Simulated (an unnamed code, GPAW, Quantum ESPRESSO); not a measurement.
# Simulated XPS, UPS and emission spectra of Mg3Sb2, part 8 of 8

Wanted: projected DOS of Mg3Sb2, weighted into photoemission and X-ray emission spectra, at several levels of theory.

unnamed code, Quantum ESPRESSO 7.5 and GPAW 26.7.0; DFT, PBE, plane-wave PAW, default files, scalar-relativistic (the session's first sound run).

So far. Step 6 (The same cell in Quantum ESPRESSO): The run ends at a pressure of 0.87 GPa, with forces up to 0.47 eV/Å. Step 9 (Quantum ESPRESSO: bands): On this path the gap is indirect, 0.30 eV, with the valence top at Γ and the conduction bottom at K. The least direct gap is 1.16 eV.

The database entry behind the starting cell differs from later determinations by our own check (about 0.5 % long), so it need not match the best structure at ambient conditions.

### Step 13. Another try

In this try the input is made faulty on purpose, to show what that does.

This step: DFT, PBE, plane-wave PAW, default files, scalar-relativistic; changed: crystal.lattice = [[3.6656, 0.0, 0.0], [-1.8328, 3.17450272, 0.0], [0.0, 0.0, 5.7952]], scf.max_iter = 60 (unnamed code).

The cell differs from the one that the last finished run ended in (a 4.582 → 3.666 Å, b 4.582 → 3.666 Å, c 7.244 → 5.795 Å).

input.yaml reads:

```yaml
crystal:
  lattice:
    - [3.6656, 0.0, 0.0]
    - [-1.8328, 3.17450272, 0.0]
    - [0.0, 0.0, 5.7952]
  atoms:
    - { symbol: Sb, position: [0.6666666667, 0.3333333333, 0.765] }
    - { symbol: Sb, position: [0.3333333333, 0.6666666667, 0.235] }
    - { symbol: Mg, position: [0.0, 0.0, 0.0] }
    - { symbol: Mg, position: [0.6666666667, 0.3333333333, 0.37] }
    - { symbol: Mg, position: [0.3333333333, 0.6666666667, 0.63] }
kpoints:
  mp_grid: { grid: [12, 12, 6] }
scf:
  occupations: { method: fermi_dirac, width: 0.05 }
  n_extra_bands: 14
  max_iter: 60
hamiltonian:
  xc: pbe
  pseudopotentials: { kind: paw }
output:
  forces: true
  stress: true
  dos:
    projected: true
    de: 0.05
    e_range: [-30, 12]
    nscf_kmesh: { grid: [18, 18, 8] }
```

On the command line:

```sh
> dft run input.yaml --threads 4 --pin off --max-ram 12288MiB --backend cpu --events-out ev --progress --plain --runs-dir out
```

Numbers of over 12 decimals in the logs are rounded to 6 here.

The program printed:

```text
[...]
Crystal: 5 atoms, lattice volume = 67.436 Å³
Basis set: ecut = 420 eV, 1303 PW (Γ), exchange–correlation on 50×50×80 points (8 copies of the dense FFT grid, shifted against one another)
Bands: 44, of which v1, the nominal top of the filled ones, is band 30 counted from 1 (29 counted from 0)
Symmetry: 12 space group operations
[...]
k-points: 100 of 864
[...]
SCF iter   1: F=—  HF=-18728.016789 eV  |F-HF|=—  |Δ(HF+E_count)|=         —  Δρ=5.40e-3  dr2=2.28e-2  ethr=1.77e-3  ⟨swp⟩=7.7  Hψ=22600  notcnv=0  defer=334
[...]
SCF iter   8: F=-18728.010180 eV  HF=-18728.010180 eV  |F-HF|=3.18e-9  |Δ(HF+E_count)|=   5.88e-8  Δρ=3.07e-6  dr2=8.36e-9  ethr=1.67e-10  ⟨swp⟩=10.6  Hψ=20700  notcnv=0
SCF 1 converged in 8 iterations: F = -18728.010180 eV  dr2 = 8.36e-9
[...]
SCF converged after 8 iterations
Free energy (F): -18728.010180 eV
[...]
Internal energy: -18728.008857 eV  (E = F + TS)
E sigma→0 (E₀):  -18728.009518 eV
Entropy (-TS):   -0.001323 eV (-0.265 meV/atom)
Fermi energy:    17.206375 eV
[...]
--- Forces (eV/Å), atoms counted from 1 ---
  atom   1  Sb     0.00000000    -0.00000000     5.45410216
  atom   2  Sb    -0.00000000     0.00000000    -5.45410216
  atom   3  Mg    -0.00000000     0.00000000     0.00000000
  atom   4  Mg     0.00000000     0.00000000    -0.72176306
  atom   5  Mg     0.00000000    -0.00000000     0.72176306
  max |Σ_I F_I| component: 9.99e-16 eV/Å
--- Stress (GPa, compression-positive) ---
      122.600203       0.000000       0.000000
       -0.000000     122.600203      -0.000000
        0.000000      -0.000000     122.024855
  P = ⅓ Tr σ = 122.4084 GPa (1224.084 kbar)
--- Band table (eV; the first three rows and the last of 100) ---
  k-point 0: bands = [... 26 lower, 15.6281, 16.9905, 16.9905, 17.7022, 20.6334, 21.4043, 21.4043, 21.4282, ... 10 higher]
  k-point 1: bands = [... 26 lower, 15.7070, 16.7605, 16.8989, 16.8989, 20.6569, 21.0731, 21.0731, 21.5811, ... 10 higher]
  k-point 2: bands = [... 26 lower, 15.9277, 15.9277, 16.6461, 16.6461, 20.7683, 20.8259, 20.8259, 21.4191, ... 10 higher]
  k-point 99: bands = [... 26 lower, 10.6967, 10.9505, 15.9696, 15.9696, 19.4894, 19.9584, 19.9584, 21.5599, ... 10 higher]
```

Wall time 8.6 s (4 threads of Intel Xeon Platinum 8375C at 2.90GHz (Ice Lake), shared host); peak memory 0.81 GiB; 33 s of CPU time.

Residual by cycle:

cycle, log10 residual and a bar from the least value:
```
        1       -1.6 ##############################
        2       -1.9 #############################
        3       -3.2 #######################
        4       -4.1 ###################
        5       -5.0 ##############
        6       -5.8 ###########
        7       -6.9 #####
        8       -8.1
```

The run finished. A setting was moved off its sound value on purpose, so it serves as a test and not as the result.

The fault put into the input: a lattice far too small (crystal.lattice).

The two runs compared:

| quantity | this run | sound run | difference |
| --- | --- | --- | --- |
| free energy (eV) | -18728.01 | -18742.24 | 14.2 |
| energy at zero smearing (eV) | -18728.01 | -18742.24 | 14.2 |
| smearing term TS (eV) | 0.0013233 | 5.094e-4 | 8.1e-4 |
| Fermi energy (eV) | 17.206 | 7.2768 | 9.93 |
| pressure (GPa) | 122.41 | 0.90299 | 122 |
| share of occupied states in no projected shell (of the occupied states in the window) | 0.0136 | 0.0142 | -6.0e-4 |

One result that differs is the pressure, 122 GPa against 0.903 GPa.

### Step 14. Outcome

| Quantity | Value |
| --- | --- |
| least gap on the mesh and the path | 0.22 eV |
| strongest listed peak within 13 eV of the zero, at 1486.7 eV | 1.1 eV binding, mostly Sb 5p |
| strongest listed peak within 13 eV of the zero, at 21.2 eV | 1.1 eV binding, mostly Sb 5p |
| PBE (22 s on 4 threads) | gap 0.22 eV, highest Al Kα peak within 13 eV at 1.1 eV (Sb 5p) |
| spin–orbit (3.1 min on 4 threads) | gap 0.09 eV, highest Al Kα peak within 13 eV at 9.0 eV (Sb 5s) |
| PBEsol (19 s on 4 threads) | gap 0.22 eV, highest Al Kα peak within 13 eV at 9.0 eV (Sb 5s) |
| coarse-dos (8.4 s on 4 threads) | gap 0.22 eV on a coarse mesh, an upper bound, highest Al Kα peak within 13 eV at 9.0 eV (Sb 5s) |
| qe | gap 0.22 eV, highest Al Kα peak within 13 eV at 1.3 eV (Sb 5p) |

**Reading.** Mg3Sb2 is an insulator or semiconductor at the base level (gap 0.22 eV), and its valence spectrum changes with photon energy as the shells' cross sections do. At 21.2 eV the valence spectrum has its highest listed peaks within 10.8 eV at 1.1 eV (Sb 5p) and 4.1 eV (Sb 5p). At 1486.7 eV the valence spectrum has its highest listed peaks within 13 eV at 1.1 eV (Sb 5p), 4.1 eV (Sb 5p) and 8.9 eV (Sb 5s), and the deeper Sb 4d line at 28.1 eV is higher still (without the spin–orbit splitting that a measurement shows). The shell named is the one with most of the intensity, cross sections included, not always the one with most states there. In the main run, from 1486.7 eV towards hard X-rays the Sb 5s share grows by 12 points, as its cross section falls more slowly with photon energy than those of the shells it gains on. With spin-orbit coupling on, the gap on the path moves from 0.29 to 0.16 eV. With PBEsol, the gap on the path moves from 0.29 to 0.27 eV. With coarser mesh for the DOS, the gap stays within 0.02 eV. The plane-wave programs agree on the gap on the path to 0.01 eV. At 21.2 eV the area is led by Sb 5p (97 %), at 5950 eV by Sb 4d (66 %), a shell that the model's window at 21.2 eV leaves out. Kohn–Sham levels aren't quasiparticle energies, so peak positions are approximate. Semilocal functionals underbind filled localised shells, so the Sb 4d peak should lie deeper in a measurement, and spin–orbit coupling splits d and f lines of heavy atoms. Each run has its own recipe for the spectra (widths, photon energies, in some runs the light), so peak heights and places can differ between runs for that reason too. Semilocal Kohn–Sham gaps are too small as a rule.

[Logs are printed without paths, hosts, clocks, repeated set-up lines and the standing remarks that a program may print on its own settings, such as how far it seeks lower states.]

[Hosts, paths, dates, database ids (printed as entryN), source tags and the programs' standing remarks are cut or masked in the printed files.]

[Maps of the electrostatic potential energy from the unnamed code leave out the sawtooth potential of an applied field or a dipole correction, so their vacuum need not be flat; work functions include it.]

[Peak lists hold at most the 14 tallest peaks of each spectrum; further lines can be left out.]
